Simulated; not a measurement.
**How well the gap of CsAuBr3 (I4/mmm) can be computed**

The study climbs from cheap functionals to G0W0 on CsAuBr3 (I4/mmm) and then asks what each convergence step is worth.

Main program and level: unnamed code; density functionals, hybrids, G0W0, plane waves, PAW.

In doubt: one-shot GW on d or f shells is unsure (step 6), so the values of those runs are not to be relied on.

### Step 1. The structure

Symmetry: I4/mmm, No. 139, tetragonal system. Conventional cell: a = 7.759 Å, b = 7.759 Å, c = 11.308 Å, α = 90.00°, β = 90.00°, γ = 90.00°. Nearest to Cs lie 12 Br at 3.90 to 3.95 Å. Nearest to Au lie 4 Br at 2.44 Å. Au has 6 Br at 2.40 to 3.05 Å nearest. Nearest to Br lie 2 Au at 2.44 to 3.05 Å and 4 Cs at 3.95 Å. Nearest to Br lie 2 Au at 2.40 to 3.25 Å and 4 Cs at 3.90 Å. Farther neighbours and most contacts between anions are not listed.

The cell and positions come from the Crystallography Open Database and are kept as given unless a step says otherwise. Spin-orbit coupling is left out unless a step names it. The default PAW set here is soft_2. Its files were made with PBE.

### Step 2. LDA bands

The cheap functional maps the bands first; the places of the edges decide which points the dearer methods must see.

This step: DFT, LDA, plane waves, PAW.

The input, input.yaml:

```yaml
crystal:
  lattice:
    - [-3.8796, 3.8796, 5.65395]
    - [3.8796, -3.8796, 5.65395]
    - [3.8796, 3.8796, -5.65395]
  atoms:
    - { symbol: Cs, position: [0.75, 0.25, 0.5] }
    - { symbol: Cs, position: [0.25, 0.75, 0.5] }
    - { symbol: Au, position: [0.0, 0.0, 0.0] }
    - { symbol: Au, position: [0.5, 0.5, 0.0] }
    - { symbol: Br, position: [0.222, 0.222, 0.444] }
    - { symbol: Br, position: [0.222, 0.778, 0.0] }
    - { symbol: Br, position: [0.778, 0.778, 0.556] }
    - { symbol: Br, position: [0.778, 0.222, 0.0] }
    - { symbol: Br, position: [0.7122, 0.7122, 0.0] }
    - { symbol: Br, position: [0.2878, 0.2878, 0.0] }
kpoints:
  mp_grid: { grid: [4, 4, 4] }
  band_path:
    path:
      - [[0.0, 0.0, 0.0], [0.0, 0.0, 0.5], [0.25, 0.25, 0.25], [0.0, 0.5, 0.0], [0.0, 0.0, 0.0], [0.5, 0.5, -0.5], [0.36770908, 0.63229092, -0.36770908]]
      - [[-0.36770908, 0.36770908, 0.36770908], [0.0, 0.0, 0.0]]
      - [[0.0, 0.0, 0.5], [-0.23541817, 0.23541817, 0.5]]
      - [[0.5, 0.5, -0.23541817], [0.5, 0.5, -0.5]]
    npoints: 10
hamiltonian:
  xc: lda
scf:
  occupations: { method: fermi_dirac, width: 0.02 }
  n_extra_bands: 7
output:
  eigenvalues: true
```

Command:

```sh
$ dft run input.yaml --threads 16 --pin off --max-ram 82944MiB --backend cuda --events-out ev --progress --plain --runs-dir out --devices 1 --max-vram 78GiB
```

Numbers of over 12 decimals in the logs are rounded to 6 here.

The program printed:

```text
scf.n_extra_bands = 7 over 49 filled bands (N_el = 98.0): the run solves 56 bands
GPUs: using 1 of 1 available (devices: 1).
Engine: dft, aarch64-unknown-linux-gnu
Pseudopotentials: kind: paw
Pseudopotential: Cs, paw, valence charge 9, recommended cutoff 420 eV (normal), Cs.paw
Pseudopotential: Au, paw, valence charge 19, recommended cutoff 420 eV (normal), Au.paw
Pseudopotential: Br, paw, valence charge 7, recommended cutoff 420 eV (normal), Br.paw
Functional definition: SPW92
  exchange = slater_x
  correlation = pw_c
device memory: the entry about to start is reckoned to put 16.1 GiB on a device that reports 111.9 GiB free (of which the cap on the GPU budget leaves the run 78.0 GiB)
GPU FFT provider: cuFFT
GPU libraries: cuBLAS 13.8.1, cuFFT 12.4.0, cuSOLVER 12.3.2
GPU matrix products: emulated (plane waves: as basis.precision tells), large ones in fixed point in workspaces of 1.00 GiB
Crystal: 10 atoms, lattice volume = 340.397 Å³
Basis set: ecut = 420 eV, 6639 PW (Γ)
Bands: 56, of which v1, the nominal top of the filled ones, is band 49 counted from 1 (48 counted from 0)
Symmetry: 16 space group operations
Space group: I4/mmm (ITA 139), of the structure as read, at distance tolerance 7.0e-5 Å
k-points: 13 of 64
Non-local potential: Cs, projectors of the file, l = 0: 3, l = 1: 2, l = 2: 2, l = 3: 2
Non-local potential: Au, projectors of the file, l = 0: 3, l = 1: 2, l = 2: 2, l = 3: 1
Non-local potential: Br, projectors of the file, l = 0: 2, l = 1: 2, l = 2: 2
PAW form: soft (Blöchl's): semilocal exchange-correlation on the pseudo side does not see the compensation charge
PAW frozen core: Cs, regenerated for the run's functional, and the local potential with it (the file was generated under x = pbe(κ = 0.804, μ = 0.219515), c = pbe(β = 0.066725))
PAW frozen core: Au, regenerated for the run's functional, and the local potential with it (the file was generated under x = pbe(κ = 0.804, μ = 0.219515), c = pbe(β = 0.066725))
PAW frozen core: Br, regenerated for the run's functional, and the local potential with it (the file was generated under x = pbe(κ = 0.804, μ = 0.219515), c = pbe(β = 0.066725))
PAW one-centre angular grid: Cs, 194 points (default); XC on 64 Gauss nodes
PAW one-centre angular grid: Au, 590 points (default); XC on 64 Gauss nodes
PAW one-centre angular grid: Br, 110 points (default); XC on 64 Gauss nodes
Initial density: superposition of atomic densities (neutral atoms: chi_scale 0, normalization atom), corrected by the library's trained network
Initial wavefunctions: pseudopotential atomic-orbital guess
GPU buffer pool allocated for 157464 grid points (all kernels)
GPU transforms: local potential and band sums: pruned to the plane-wave sphere, on 54×54×54
Functional: x = slater, c = lda
SCF iter   1: F=—  HF=-52911.457623 eV  |F-HF|=—  |Δ(HF+E_count)|=         —  Δρ=4.31e-3  dr2=4.23e-2  ethr=1.77e-3  ⟨swp⟩=10.5  Hψ=3692  notcnv=0  defer=2
preconditioner: auto → Resta (q_TF=auto, 2.217 Å⁻¹)  ε∞=4.4  [insulator: Δε(μ)=0.860 eV  Ē_g=9.581 eV  σ=0.020 eV  W_gap=1.00  n_scr=58 (ndim 8)  ℏωp=17.8 eV  f_vac=0.042  D(μ)=0.00/eV (n_scr^D=0)  ε∞_Penn≈4.4]
SCF iter   2: F=—  HF=-52911.451332 eV  |F-HF|=—  |Δ(HF+E_count)|=   6.29e-3  Δρ=2.33e-3  dr2=1.28e-2  ethr=4.32e-5  ⟨swp⟩=2.8  Hψ=1385  notcnv=0  defer=27
SCF iter   3: F=—  HF=-52911.449488 eV  |F-HF|=—  |Δ(HF+E_count)|=   1.84e-3  Δρ=8.43e-4  dr2=2.76e-3  ethr=1.31e-5  ⟨swp⟩=2.1  Hψ=1089  notcnv=0  defer=27
SCF iter   4: F=—  HF=-52911.449131 eV  |F-HF|=—  |Δ(HF+E_count)|=   3.57e-4  Δρ=1.97e-4  dr2=1.40e-4  ethr=2.81e-6  ⟨swp⟩=2.0  Hψ=1272  notcnv=0  defer=27
SCF iter   5: F=—  HF=-52911.448875 eV  |F-HF|=—  |Δ(HF+E_count)|=   2.55e-4  Δρ=1.32e-4  dr2=9.98e-5  ethr=1.42e-7  ⟨swp⟩=2.2  Hψ=1191  notcnv=0  defer=27
SCF iter   6: F=—  HF=-52911.449721 eV  |F-HF|=—  |Δ(HF+E_count)|=   8.46e-4  Δρ=2.69e-5  dr2=5.34e-6  ethr=1.02e-7  ⟨swp⟩=2.1  Hψ=1034  notcnv=0  defer=27
SCF iter   7: F=—  HF=-52911.449721 eV  |F-HF|=—  |Δ(HF+E_count)|=   1.26e-8  Δρ=1.00e-5  dr2=7.32e-7  ethr=5.45e-9  ⟨swp⟩=2.0  Hψ=1303  notcnv=0  defer=27
SCF iter   8: F=-52911.449721 eV  HF=-52911.449721 eV  |F-HF|=3.62e-8  |Δ(HF+E_count)|=   6.61e-9  Δρ=3.49e-6  dr2=7.66e-8  ethr=1.02e-10  ⟨swp⟩=9.8  Hψ=2898  notcnv=0
SCF 1 converged in 8 iterations: F = -52911.449721 eV  dr2 = 7.66e-8
[...]
device memory: the entry about to start is reckoned to put 15.9 GiB on a device that reports 111.9 GiB free (of which the cap on the GPU budget leaves the run 78.0 GiB)
NSCF: frozen V_eff on 94 k-points, pencils in batches of 32, up to order 248
SCF converged after 8 iterations
Free energy (F): -52911.449721 eV
Harris-Foulkes:  -52911.449721 eV  (|F-HF|=3.62e-8)
Internal energy: -52911.449721 eV  (E = F + TS)
E sigma→0 (E₀):  -52911.449721 eV
Fermi energy:    4.370105 eV
--- Per-component energies (eV) ---
  E_band       = -1175.149088
  E_kinetic    = 2295.706004
  E_local      = -9688.524744  (includes V_loc(G=0)·N_el)
  E_nonlocal   = 658.069804
  E_hartree    = 3921.661802
  E_xc         = -2363.716496
  E_vxc        = -1429.257368  (∫ρ·V_xc dr)
  E_paw        = -41617.731367  (= ΣΔE_a)
  E_vpaw       = -854.481070  (= ΣTr[D̂ρ^β])
  E_aug_tail   = 0.002512  (compensation charges beyond the density's cutoff)
  E_ewald      = -6119.742851
  E_core_change = 2.825616  (= ΣΔE_core)
  E_smearing   = -0.000000  (= −TS)
  E_closure    = -0.000000  (closes the sum)
  Σ components = -52911.449721   (vs F -52911.449721, Δ=0.00e0)
--- Band table (eV; the first three rows and the last of 13) ---
  k-point 0: bands = [... 45 lower, 3.2186, 3.4162, 3.5480, 3.5480, 5.7179, 6.8237, 8.1774, 8.7416, ... 3 higher]
  k-point 1: bands = [... 45 lower, 3.2382, 3.3914, 3.5289, 3.5835, 5.3692, 7.1566, 8.7281, 9.1215, ... 3 higher]
  k-point 2: bands = [... 45 lower, 3.0234, 3.2095, 3.2917, 3.5130, 5.8233, 8.3427, 9.4848, 9.6454, ... 3 higher]
  k-point 12: bands = [... 45 lower, 2.9316, 3.3909, 3.3909, 3.4011, 5.7127, 8.2674, 9.2775, 9.7270, ... 3 higher]
```

Wall time 1.5 s (1 × NVIDIA GB200 (shared by 2 runs) with 16 threads of Arm Neoverse V2, shared host); peak memory 1.3 GiB; 4.4 s of CPU time.

Numbers from this step:

- filled bands: 49
- gap: 0.8576 eV
- valence top at: k = (-0.221, 0.221, 0.221)
- conduction bottom at: k = (0.250, -0.250, 0.250)
- least direct gap: 0.8843 eV

The gap is indirect, with the least direct gap 0.03 eV higher.

The electronic bands at the labelled points (eV, zero at the top of the highest nominally filled band):

| point | band 46 | band 47 | band 48 | band 49 | band 50 | band 51 | band 52 | band 53 |
| --- | --- | --- | --- | --- | --- | --- | --- | --- |
| Γ | -0.75 | -0.55 | -0.42 | -0.42 | 1.75 | 2.86 | 4.21 | 4.78 |
| halfway | -0.73 | -0.57 | -0.44 | -0.38 | 1.40 | 3.19 | 4.76 | 5.16 |
| X | -0.94 | -0.76 | -0.67 | -0.45 | 1.86 | 4.38 | 5.52 | 5.68 |
| halfway | -0.92 | -0.76 | -0.70 | -0.52 | 1.77 | 4.27 | 5.22 | 5.67 |
| P | -0.97 | -0.76 | -0.66 | -0.66 | 1.68 | 4.16 | 5.08 | 6.05 |
| halfway | -0.85 | -0.76 | -0.66 | -0.62 | 1.40 | 3.83 | 4.34 | 5.67 |
| N | -0.79 | -0.76 | -0.56 | -0.09 | 0.87 | 3.57 | 3.79 | 5.35 |
| halfway | -0.67 | -0.57 | -0.50 | -0.25 | 1.31 | 2.95 | 4.57 | 4.69 |
| Γ | -0.75 | -0.55 | -0.42 | -0.42 | 1.75 | 2.86 | 4.21 | 4.78 |
| halfway | -0.92 | -0.57 | -0.57 | -0.56 | 1.75 | 3.03 | 4.57 | 5.28 |
| M | -1.03 | -0.57 | -0.57 | -0.56 | 1.75 | 4.30 | 5.31 | 5.76 |
| halfway | -0.98 | -0.60 | -0.59 | -0.57 | 1.61 | 4.33 | 5.19 | 5.41 |
| S | -0.69 | -0.62 | -0.58 | -0.56 | 1.28 | 4.40 | 4.51 | 5.63 |
| jump to S0 | -0.69 | -0.62 | -0.58 | -0.56 | 1.28 | 4.40 | 4.51 | 5.63 |
| halfway | -0.77 | -0.56 | -0.48 | -0.02 | 1.00 | 3.09 | 4.67 | 5.02 |
| Γ | -0.75 | -0.55 | -0.42 | -0.42 | 1.75 | 2.86 | 4.21 | 4.78 |
| jump to X | -0.94 | -0.76 | -0.67 | -0.45 | 1.86 | 4.38 | 5.52 | 5.68 |
| halfway | -0.93 | -0.76 | -0.66 | -0.49 | 1.64 | 4.43 | 5.12 | 5.63 |
| R | -0.73 | -0.63 | -0.55 | -0.43 | 1.26 | 4.57 | 4.66 | 5.93 |
| jump to G | -0.73 | -0.63 | -0.55 | -0.43 | 1.26 | 4.57 | 4.66 | 5.93 |
| halfway | -0.75 | -0.63 | -0.59 | -0.58 | 1.48 | 4.37 | 5.06 | 5.50 |
| M | -1.03 | -0.57 | -0.57 | -0.56 | 1.75 | 4.30 | 5.31 | 5.76 |

### Step 3. LDA+SOC

Spin-orbit coupling can split or shift the edges; a non-collinear run measures by how much.

This step: DFT, LDA with spin-orbit coupling, plane waves, PAW.

input.yaml, the sections that differ from step 2:

```yaml
kpoints:
  mp_grid: { grid: [4, 4, 4] }
  band_path:
    path:
      - [0.0, 0.0, 0.0]
      - [0.0, 0.0, 0.5]
      - [0.25, 0.25, 0.25]
      - [0.0, 0.5, 0.0]
      - [0.5, 0.5, -0.5]
      - [0.36770908, 0.63229092, -0.36770908]
      - [-0.36770908, 0.36770908, 0.36770908]
      - [-0.23541817, 0.23541817, 0.5]
      - [-0.220625448, 0.220625448, 0.220625448]
      - [0.25, -0.25, 0.25]
    npoints: 1
scf:
  occupations: { method: fermi_dirac, width: 0.02 }
  n_extra_bands: 14
magnetization:
  noncollinear: true
  spin_orbit: true
# crystal, hamiltonian, output: as in step 2
```

The program printed:

```text
[...]
GPUs: using 1 of 1 available (devices: 1).
[...]
non-collinear run that drives no moment, with spin-orbit: no starting moment large enough to seed its density (crystal.atoms[].spin), no starting occupations that ask for one, no magnetisation constraint and no magnetic field, so the semilocal B_xc is pinned to zero
[...]
Crystal: 10 atoms, lattice volume = 340.397 Å³
Basis set: ecut = 420 eV, 6639 PW (Γ)
[...]
SCF 1 converged in 10 iterations: F = -52993.756704 eV  dr2 = 1.92e-8
[...]
SCF converged after 10 iterations
[...]
E_paw        = -41680.940801  (= ΣΔE_a)
  E_vpaw       = -843.317109  (= ΣTr[D̂ρ^β])
  E_aug_tail   = 0.002314  (compensation charges beyond the density's cutoff)
  E_ewald      = -6119.742851
  E_core_change = 2.847912  (= ΣΔE_core)
  E_smearing   = -0.000000  (= −TS)
  E_closure    = -0.000000  (closes the sum)
  Σ components = -52993.756704   (vs F -52993.756704, Δ=0.00e0)
--- Band table (eV; the first three rows and the last of 13) ---
[...]
```

The job ended after 2.8 s (1 × NVIDIA GB200 (shared by 2 runs) with 16 threads; peak memory 1.5 GiB; 18 s of CPU time).

Numbers from this step:

```
gap                  : 0.8162 eV
valence top at       : k = (-0.221, 0.221, 0.221)
conduction bottom at : k = (0.250, -0.250, 0.250)
least direct gap     : 0.8441 eV
```

The gap stands −0.04 eV against LDA.

### Step 4. HSE06

HSE06 mixes in a quarter of exact exchange at short range. Exchange couples all pairs of k points, which makes a full band path dear, so levels are read on the mesh and at chosen points.

This step: DFT, HSE06, plane waves, PAW.

input.yaml: that of step 3 with these lines changed.

```diff
@@ -32,9 +32,6 @@
 hamiltonian:
-  xc: lda
+  xc: hse06
 scf:
-  occupations: { method: fermi_dirac, width: 0.02 }
-  n_extra_bands: 14
-magnetization:
-  noncollinear: true
-  spin_orbit: true
+  occupations: { method: fixed }
+  n_extra_bands: 7
 output:
```

The program printed:

```text
[...]
GPUs: using 1 of 1 available (devices: 1).
[...]
davidson cushion auto → on  (no smearing: the cushion is to keep the highest requested band from converging to the state above it; pin scf.eigensolver.cushion to override)
[...]
Crystal: 10 atoms, lattice volume = 340.397 Å³
Basis set: ecut = 420 eV, 6639 PW (Γ)
Bands: 56, of which v1, the nominal top of the filled ones, is band 49 counted from 1 (48 counted from 0)
[...]
Fermi energy:    3.757092 eV
[...]
--- Band table (eV; the first three rows and the last of 13) ---
  k-point 0: bands = [... 45 lower, 2.7797, 3.0045, 3.0045, 3.1643, 6.0974, 7.6948, 9.1423, 9.6242, ... 3 higher]
  k-point 1: bands = [... 45 lower, 2.5994, 2.8523, 2.9821, 3.3928, 5.7244, 8.0777, 9.6921, 10.0047, ... 3 higher]
  k-point 2: bands = [... 45 lower, 2.3255, 2.5549, 2.7456, 2.9633, 6.1912, 9.3758, 10.4189, 10.7355, ... 3 higher]
  k-point 12: bands = [... 45 lower, 2.3455, 2.7666, 2.8463, 2.8463, 6.0906, 9.3064, 10.2264, 10.7220, ... 3 higher]
[key lines of the parts left out:]
Free energy (F): -54375.394085 eV
```

Elapsed: 19 s, on 1 × NVIDIA GB200 (shared by 2 runs) with 16 threads; peak memory 2.1 GiB; 3.2 min of CPU time.

Numbers from this step:

```yaml
gap: 1.368 eV
valence_top_at: k = (-0.221, 0.221, 0.221)
conduction_bottom_at: k = (0.250, -0.250, 0.250)
least_direct_gap: 1.396 eV
```

The gap stands +0.51 eV against LDA.

### Step 5. HSE06+SOC

This step: DFT, HSE06 with spin-orbit coupling, plane waves, PAW.

input.yaml: that of step 4 with these lines changed.

```diff
@@ -34,4 +34,7 @@
 scf:
-  occupations: { method: fixed }
-  n_extra_bands: 7
+  occupations: { method: fermi_dirac, width: 0.02 }
+  n_extra_bands: 14
+magnetization:
+  noncollinear: true
+  spin_orbit: true
 output:
```

The program printed:

```text
[...]
GPUs: using 1 of 1 available (devices: 1).
[...]
Crystal: 10 atoms, lattice volume = 340.397 Å³
Basis set: ecut = 420 eV, 6639 PW (Γ)
Bands: 112, of which v1, the nominal top of the filled ones, is band 98 counted from 1 (97 counted from 0)
Symmetry: 16 space group operations + 16 with time reversal
[...]
k-points: 13 of 64
Projection manifold: j_resolved (fully-relativistic pseudo-atomic orbitals)
[...]
hybrid outer 1: dexx = +3.383e-2 eV, tail = 1.28e-4 eV
[...]
SCF 3 converged in 4 iterations: F = -54394.448778 eV  dr2 = 5.47e-8
[...]
E_vpaw       = -779.194006  (= ΣTr[D̂ρ^β])
  E_aug_tail   = 0.002592  (compensation charges beyond the density's cutoff)
  E_ewald      = -6119.742851
  E_core_change = -6.221999  (= ΣΔE_core)
  E_smearing   = -0.000000  (= −TS)
  E_closure    = -0.000000  (closes the sum)
  Σ components = -54394.448779   (vs F -54394.448779, Δ=0.00e0)
--- Band table (eV; the first three rows and the last of 13) ---
[...]
```

The job ended after 80 s (1 × NVIDIA GB200 (shared by 2 runs) with 16 threads; peak memory 5 GiB; 13 min of CPU time).

Numbers from this step:

```yaml
gap: 1.343 eV
valence_top_at: k = (-0.221, 0.221, 0.221)
conduction_bottom_at: k = (0.250, -0.250, 0.250)
least_direct_gap: 1.372 eV
```

The gap stands −0.02 eV against HSE06.

### Step 6. G0W0, 4×4×4 mesh, 772 empty bands, screening to 100 eV, hard PAW files

G0W0 replaces the xc potential by the self-energy, built once from these orbitals. Only a window of levels is corrected, while the sums run over the empty bands that the input names. This step takes hard PAW files.

This step: G0W0 on LDA, plane waves, PAW.

The input, input.yaml:

```yaml
crystal:
  lattice:
    - [-3.8796, 3.8796, 5.65395]
    - [3.8796, -3.8796, 5.65395]
    - [3.8796, 3.8796, -5.65395]
  atoms:
    - { symbol: Cs, position: [0.75, 0.25, 0.5] }
    - { symbol: Cs, position: [0.25, 0.75, 0.5] }
    - { symbol: Au, position: [0.0, 0.0, 0.0] }
    - { symbol: Au, position: [0.5, 0.5, 0.0] }
    - { symbol: Br, position: [0.222, 0.222, 0.444] }
    - { symbol: Br, position: [0.222, 0.778, 0.0] }
    - { symbol: Br, position: [0.778, 0.778, 0.556] }
    - { symbol: Br, position: [0.778, 0.222, 0.0] }
    - { symbol: Br, position: [0.7122, 0.7122, 0.0] }
    - { symbol: Br, position: [0.2878, 0.2878, 0.0] }
kpoints:
  mp_grid: { grid: [4, 4, 4] }
hamiltonian:
  xc: lda
  pseudopotentials: { kind: paw, source: dft }
scf:
  occupations: { method: fixed }
gw:
  n_empty_bands: 772
  ecut_chi: 100.0
  qp_bands: [v3, c3]
  qp_kpoints: band_edges
  screening: { model: contour_deformation }
```

The program printed:

```text
GPUs: using 1 of 1 available (devices: 1).
[...]
Crystal: 10 atoms, lattice volume = 340.397 Å³
Basis set: ecut = 680 eV, 13677 PW (Γ)
Bands: 95, of which v1, the nominal top of the filled ones, is band 79 counted from 1 (78 counted from 0)
Symmetry: 16 space group operations
[...]
k-points: 13 of 64
[...]
4    81      9.0854   -12.1665    -4.1009   -16.9900  0.7364     9.8806     9.8079  root
[...]
7    82     10.2874   -12.8918    -4.6278   -18.3390  0.7114    11.2056    11.1069  root ?
[...]
12    79      4.6576   -20.0763     2.8673   -16.5317  0.7023     3.9348     3.9803  root
    12    80      6.9666   -20.3513    -2.3392   -23.2228  0.6828     7.5300     7.4989  root
    12    81      9.5178   -13.8749    -4.1966   -18.8372  0.6571    10.2756    10.2835  root
    12    82     10.5338    -4.9179    -3.8822    -9.4427  0.7687    11.2113    11.1763  root
[key lines of the parts left out:]
SCF converged after 10 iterations
```

Wall time 58 s (1 × NVIDIA GB200 (shared by 2 runs) with 16 threads); peak memory 6.3 GiB.

Numbers from this step:

* bands summed: 851
* RPA ε∞ on this mesh (eigenvalues): 3.903, 11.75, 11.75
* plane waves in the screening matrix: 757
* G0W0 gap on the mesh: 1.627 eV
* k of the valence top: 0.25, -0.25, 0.25
* k of the conduction bottom: 0.25, -0.25, 0.25
* starting gap on the mesh: 0.9012 eV
* least direct G0W0 gap on the computed points: 1.627 eV

The gap on the mesh goes from 0.90 eV to 1.63 eV, a correction of +0.73 eV. Between the two edge states, bare exchange in place of the xc potential would open the gap by 4.50 eV, and correlation takes back 3.77 eV. The start differs from the 0.86 eV found before because this mesh misses an edge (the files differ too).

(Continued in part 2 of 2.)

[Paths, hosts, dates, memory and timing lines, banners, echoed tables and standing remarks are left out of the program output.]

[Logs are printed without paths, hosts, clocks, repeated set-up lines and the standing remarks that a program may print on its own settings, such as how far it seeks lower states.]

[Runs of the session that timed out or met a known fault of the program may be left out.]

[Cells called generated may have been cut or substituted from an entry of the Crystallography Open Database or the Materials Project.]

[Hosts, paths, dates, database ids (printed as entryN), source tags and the programs' standing remarks are cut or masked in the printed files.]
